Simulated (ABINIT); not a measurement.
# AlAs (F-43m): G0W0 with ABINIT, start to end, part 3 of 3

Wanted: ground state, empty states, screening and self-energy for AlAs (F-43m).

ABINIT 10.8.3; LDA and many-body steps on it, plane waves. Known limits of the many-body steps: not at the basis limit; exchange with frozen shells missing; no spin-orbit coupling; coarse k mesh.

So far. Step 3 (Bands along the symmetry lines): The gap is 1.351 eV, as in the run before at this level. Step 4 (Empty states on the mesh, 4×4×4 mesh, 31 bands): On this mesh the gap is 1.351 eV.

### Step 5. Screening, 4×4×4 mesh, 27 bands, screening to 87.1 eV

The RPA dielectric matrix is built and inverted for each q.

This step: RPA screening on LDA, plane waves, norm-conserving pseudopotentials.

run.abi

```
acell 3*1.0 Angstrom
rprim 
  0.000000000000 2.830400000000 2.830400000000
  2.830400000000 0.000000000000 2.830400000000
  2.830400000000 2.830400000000 -0.000000000000
ntypat 2
znucl 13 33
natom 2
typat 1 2
xred 
  0.000000000000 0.000000000000 0.000000000000
  0.250000000000 0.250000000000 0.250000000000
pp_dirpath "pseudos"
pseudos "Al.upf, As.upf"
ecut 34
ngkpt 4 4 4
nshiftk 1
shiftk 0 0 0
kptopt 1
chksymbreak 0
istwfk *1
occopt 1
irdwfk 1
optdriver 3
nband 27
ecuteps 3.2
inclvkb 2
awtr 1
symchi 1
indata_prefix "in"
outdata_prefix "out"
tmpdata_prefix "tmp"
```

Launch:

```console
$ OMP_NUM_THREADS=1 mpirun -n 4 abinit run.abi > log
```

Numbers of over 12 decimals in the logs are rounded to 6 here.

The program printed:

```text
.Version 10.8.3 of ABINIT. v10.8.2 released Aug 2026.

 Symmetries : space group F-4 3 m (#216); Bravais cF (face-center cubic)
[... echo of the input left out ...]
== DATASET  1 ==================================================================
-   mpi_nproc: 4, omp_nthreads: 1 (-1 if OMP is not activated)

--- !DatasetInfo
iteration_state: {dtset: 1, }
dimensions: {natom: 2, nkpt: 8, mband: 27, nsppol: 1, nspinor: 1, nspden: 1, mpw: 2914, }
cutoff_energies: {ecut:  34.0, pawecutdg:  -1.0, }
electrons: {nelect:   1.80000000E+01, charge:   0.00000000E+00, occopt:   1.00000000E+00, tsmear:   1.00000000E-02, }

 SCREENING: Calculation of the susceptibility and dielectric matrices

 Based on a program developped by R.W. Godby, V. Olevano, G. Onida, and L. Reining.
 Incorporated in ABINIT by V. Olevano, G.-M. Rignanese, and M. Torrent.
.Using double precision arithmetic ; gwpc =  8

[... cell and pseudopotentials left out ...]
--------------------------------------------------------------------------------

 ==== K-mesh for the wavefunctions ====
 Number of points in the irreducible wedge :     8
[... list of points left out ...]
 Together with 24 symmetry operations and time-reversal symmetry
 yields    64 points in the full Brillouin Zone.

 ==== Q-mesh for the screening function ====
 Number of points in the irreducible wedge :     8
[... list of points left out ...]
 Together with 24 symmetry operations and time-reversal symmetry
 yields    64 points in the full Brillouin Zone.

 setmesh: FFT mesh size selected  =    25x   25x   25
          total number of points  =        15625

 vcoul_init : cutoff-mode = AUXILIARY_FUNCTION
 q-points for optical limit:   1
     1)      0.000010    0.000020    0.000030

- screening: taking advantage of time-reversal symmetry
- Maximum band index for partially occupied states nbvw = 9
- Remaining bands to be divided among processors   nbcw = 18
- Number of bands treated by each node ~4

 Number of electrons calculated from density =   18.0000; Expected =   18.0000
 average of density, n =  0.058817
 r_s =    1.5952
 omega_plasma =   23.3941 [eV]

 calculating chi0 at frequencies [eV] :
  1    0.000000E+00    0.000000E+00
  2    0.000000E+00    2.339413E+01

--------------------------------------------------------------------------------
  q-point number  1        q = ( 0.000000, 0.000000, 0.000000) [r.l.u.]
--------------------------------------------------------------------------------
[... chi0 elements left out ...]
 For q-point:  0.000010 0.000020 0.000030
  dielectric constant =  15.7441
  dielectric constant without local fields =  17.6667

  Average fulfillment of the sum rule on Im[epsilon] for q-point    1 :     26.98  [%]
[... wings left out ...]
  q-point number  2        q = ( 0.250000, 0.000000, 0.000000) [r.l.u.]
--------------------------------------------------------------------------------
[... chi0 elements left out ...]
  Average fulfillment of the sum rule on Im[epsilon] for q-point    2 :     42.87  [%]

 [... 6 further q-points ...]
```

Run time: 7.3 s. Hardware: 4 MPI ranks of Arm Neoverse N1, shared host; peak memory 0.41 GiB; 29 s of CPU time.

Numbers from this step:

* ε∞ with local fields, on this mesh, along the program's q direction: 15.74
* the same without local fields: 17.67
* plasma frequency: 23.39 eV
* plane waves in the screening matrix: 65

Local fields lower ε∞ by 11 %. On a Γ-centred mesh this coarse the value itself is usually too large, while a short band sum pulls it down.

### Step 6. Self-energy, 4×4×4 mesh, 27 bands, screening to 87.1 eV

The self-energy is evaluated for the states that the input lists, and the levels follow from it, in one-shot runs by the linearised quasiparticle equation.

This step: G0W0 on LDA, plane waves, norm-conserving pseudopotentials.

Changes to run.abi since step 5:

```diff
@@ -23,8 +23,17 @@
 irdwfk 1
-optdriver 3
+optdriver 4
 nband 27
+gwcalctyp 0
+ecutsigx 34
+symsigma 1
+nkptgw 2
+kptgw 
+  0.0000000000 0.0000000000 0.0000000000
+  0.5000000000 0.5000000000 0.0000000000
+bdgw 
+  7 13
+  8 11
 ecuteps 3.2
-inclvkb 2
-awtr 1
-symchi 1
+irdscr 1
+ppmodel 1
 indata_prefix "in"
```

The program printed:

```text
.Version 10.8.3 of ABINIT. v10.8.2 released Aug 2026.

 Symmetries : space group F-4 3 m (#216); Bravais cF (face-center cubic)
[... echo of the input left out ...]
== DATASET  1 ==================================================================
-   mpi_nproc: 4, omp_nthreads: 1 (-1 if OMP is not activated)

--- !DatasetInfo
iteration_state: {dtset: 1, }
dimensions: {natom: 2, nkpt: 8, mband: 27, nsppol: 1, nspinor: 1, nspden: 1, mpw: 2914, }
cutoff_energies: {ecut:  34.0, pawecutdg:  -1.0, }
electrons: {nelect:   1.80000000E+01, charge:   0.00000000E+00, occopt:   1.00000000E+00, tsmear:   1.00000000E-02, }

 SIGMA: Calculation of the GW corrections

 Based on a program developped by R.W. Godby, V. Olevano, G. Onida, and L. Reining.
 Incorporated in ABINIT by V. Olevano, G.-M. Rignanese, and M. Torrent.
.Using double precision arithmetic ; gwpc =  8

[... cell and pseudopotentials left out ...]
--------------------------------------------------------------------------------

 ==== K-mesh for the wavefunctions ====
 Number of points in the irreducible wedge :     8
[... list of points left out ...]
 Together with 24 symmetry operations and time-reversal symmetry
 yields    64 points in the full Brillouin Zone.

 ==== Q-mesh for screening function ====
 Number of points in the irreducible wedge :     8
[... list of points left out ...]
 Together with 24 symmetry operations and time-reversal symmetry
 yields    64 points in the full Brillouin Zone.

 vcoul_init : cutoff-mode = AUXILIARY_FUNCTION
 q-points for optical limit:   1
     1)      0.000010    0.000020    0.000030
 setmesh: FFT mesh size selected  =    40x   40x   40
          total number of points  =        64000

 Number of electrons calculated from density =   18.0000; Expected =   18.0000
 average of density, n =  0.058817
 r_s =    1.5952
 omega_plasma =   23.3941 [eV]

 === KS Band Gaps ===
  >>>> For spin  1
   Minimum direct gap =   1.8347 [eV], located at k-point      :   0.0000  0.0000  0.0000
   Fundamental gap    =   1.3509 [eV], Top of valence bands at :   0.0000  0.0000  0.0000
                                       Bottom of conduction at :   0.5000  0.5000  0.0000
 SIGMA fundamental parameters:
 PLASMON POLE MODEL  1
 number of plane-waves for SigmaX                 2891
 number of plane-waves for SigmaC and W             65
 number of plane-waves for wavefunctions          2891
 number of bands                                    27
 number of independent spin polarizations            1
 number of spinorial components                      1
 number of k-points in IBZ                           8
 number of q-points in IBZ                           8
 number of symmetry operations                      24
 number of k-points in BZ                           64
 number of q-points in BZ                           64
 number of frequencies for dSigma/dE                 9
 frequency step for dSigma/dE [eV]                0.25
 number of omega for Sigma on real axis              0
 max omega for Sigma on real axis  [eV]           0.00
 zcut for avoiding poles [eV]                     0.10

 EPSILON^-1 parameters (SCR file):
 dimension of the eps^-1 matrix on file             65
 dimension of the eps^-1 matrix used                65
 number of plane-waves for wavefunctions          2891
 number of bands                                    27
 number of q-points in IBZ                           8
 number of frequencies                               2
 number of real frequencies                          1
 number of imag frequencies                          1

 matrix elements of self-energy operator (all in [eV])

 Perturbative Calculation

--- !SelfEnergy_ee
iteration_state: {dtset: 1, }
kpoint     : [   0.000,    0.000,    0.000, ]
spin       : 1
KS_gap     :    1.835
QP_gap     :    2.859
Delta_QP_KS:    1.024
data: !SigmaeeData |
     Band     E0 <VxcDFT>   SigX SigC(E0)      Z dSigC/dE  Sig(E)    E-E0       E
        7   3.709 -12.770 -15.317   2.231   0.788  -0.269 -13.019  -0.248   3.460
        8   3.709 -12.770 -15.317   2.231   0.788  -0.269 -13.019  -0.248   3.460
        9   3.709 -12.770 -15.317   2.231   0.788  -0.269 -13.019  -0.248   3.460
       10   5.544 -11.842  -7.656  -3.210   0.795  -0.258 -11.066   0.776   6.319
       11   7.973  -9.499  -4.835  -3.691   0.787  -0.270  -8.732   0.767   8.739
       12   7.973  -9.499  -4.835  -3.691   0.787  -0.270  -8.732   0.767   8.739
       13   7.973  -9.499  -4.835  -3.691   0.787  -0.270  -8.732   0.767   8.739

--- !SelfEnergy_ee
iteration_state: {dtset: 1, }
kpoint     : [   0.500,    0.500,    0.000, ]
spin       : 1
KS_gap     :    3.523
QP_gap     :    4.497
Delta_QP_KS:    0.974
data: !SigmaeeData |
     Band     E0 <VxcDFT>   SigX SigC(E0)      Z dSigC/dE  Sig(E)    E-E0       E
        8   1.536 -11.442 -14.619   2.649   0.771  -0.297 -11.849  -0.407   1.129
        9   1.536 -11.442 -14.619   2.649   0.771  -0.297 -11.849  -0.407   1.129
       10   5.060  -8.534  -4.576  -3.252   0.803  -0.245  -7.967   0.567   5.627
       11   5.922  -9.156  -5.076  -3.201   0.801  -0.248  -8.452   0.704   6.626

== END DATASET(S) ==============================================================
================================================================================

 -outvars: echo values of variables after computation  --------
           etotal      0.0000000000E+00
            nband          27
             nkpt           8
          spgroup         216
 [... the other variables as echoed above ...]

 Calculation completed.
```

Run time: 4.4 s. Hardware: 4 MPI ranks; peak memory 0.3 GiB; 17 s of CPU time.

This step gave:

| Quantity | Value |
| --- | --- |
| G0W0 gap on the points computed | 2.167 eV |
| starting gap on the mesh | 1.351 eV |
| k of the valence top | 0, 0, 0 |
| k of the conduction bottom | 0.5, 0.5, 0 |
| Z at the valence top | 0.788 |
| Z at the conduction bottom | 0.803 |
| least direct G0W0 gap on the computed points | 2.859 eV |

The gap on the mesh goes from 1.35 eV to 2.17 eV, a correction of +0.82 eV.

Limits: finite bands, cutoff and mesh; exchange with frozen shells missing; no spin-orbit coupling; coarse k mesh. v1 is the top filled band, c1 the lowest empty one. The levels before and after the correction (eV, zero at the valence-band top of each column):

```
           conduction bottom  valence top
Kohn-Sham               1.35         0.00
     G0W0               2.17         0.00
```

```
                       level  energy (eV)
Kohn-Sham            Γ v3-v1        0.000
Kohn-Sham               Γ c1        1.835
Kohn-Sham            Γ c2-c4        4.264
Kohn-Sham  (0.5 0.5 0) v2-v1       -2.173
Kohn-Sham     (0.5 0.5 0) c1        1.351
Kohn-Sham     (0.5 0.5 0) c2        2.213
     G0W0            Γ v3-v1        0.000
     G0W0               Γ c1        2.859
     G0W0            Γ c2-c4        5.279
     G0W0  (0.5 0.5 0) v2-v1       -2.331
     G0W0     (0.5 0.5 0) c1        2.167
     G0W0     (0.5 0.5 0) c2        3.166
```

### Step 7. Where the time went

Times are wall times on 4 MPI ranks of Arm Neoverse N1, shared host, good to a factor of about two.

```
                          step   time  share  memory (GiB)
                  ground state   12 s   24 %          0.28
bands along the symmetry lines   19 s   37 %          0.28
      empty states on the mesh  8.6 s   17 %          0.25
                     screening  7.3 s   14 %          0.41
                   self-energy  4.4 s    8 %           0.3
```

### Step 8. Outcome

```
LDA gap              : 1.35 eV, indirect
G0W0 gap on the mesh : 2.17 eV
GW settings          : 4×4×4 mesh, 27 bands, screening to 87.1 eV, Godby-Needs plasmon pole
known limits         : not at the basis limit; exchange with frozen shells missing; no spin-orbit coupling; coarse k mesh
```

G0W0 moves the gap on the mesh from 1.35 eV to 2.17 eV (+0.82 eV), with Z of 0.79 and 0.80 at the edges. Local fields lower the RPA ε∞ on this mesh from 17.67 to 15.74; a Γ-centred mesh this coarse tends to raise both, most where the direct gap is narrow, while a short band sum lowers them. Only 2 of the mesh's irreducible points were corrected, so a valley elsewhere could overtake. The dearest step here is «bands along the symmetry lines». Against experiment, by G0W0@LDA: the direct gap of 2.86 eV lies −0.16 eV from the measured 3.018 eV (direct, 300 K, quoted 2023). An exciton line or allowed optical edge lies below the quasiparticle gap by the binding energy; a forbidden edge can push the onset above it. The calculation has static nuclei and no excitons; a measured gap holds zero-point and thermal motion, which mostly lowers it. Bands and cutoff are finite, so the gap is not at the basis limit. The miss can reach some tenths of an eV and take either sign; the mesh is an error of its own. In the G0W0 run levels were corrected at 2 k points alone, so a gap called «on the mesh» is the least over those, and an edge elsewhere would be missed. The 4×4×4 mesh is coarse for this cell, which bears on the long-range parts of exchange and screening. The norm-conserving file of at least one element keeps a d shell over frozen s and p shells of the same row. Exchange with those shells is missing from the self-energy, an error of 0.3 to 0.9 eV in cases checked, whose sign depends on which edge lies on those atoms. The many-body steps are scalar-relativistic: spin-orbit coupling is not in them.

[Paths, hosts, dates, memory and timing lines, banners, echoed tables and standing remarks are left out of the program output.]

[Logs are printed without paths, hosts, clocks, repeated set-up lines and the standing remarks that a program may print on its own settings, such as how far it seeks lower states.]

[Runs of the session that timed out or met a known fault of the program may be left out.]

[Hosts, paths, dates, database ids (printed as entryN), source tags and the programs' standing remarks are cut or masked in the printed files.]

[G0W0 gaps are taken among the corrected bands and points alone; a level outside them can change the order at an edge.]

[Where the unnamed code stands beside ABINIT at settings called matched, ABINIT's density can come from a denser mesh and the files from another edition; pairs whose starting gaps differed by over 0.03 eV were left out, so agreement reads better than it is.]
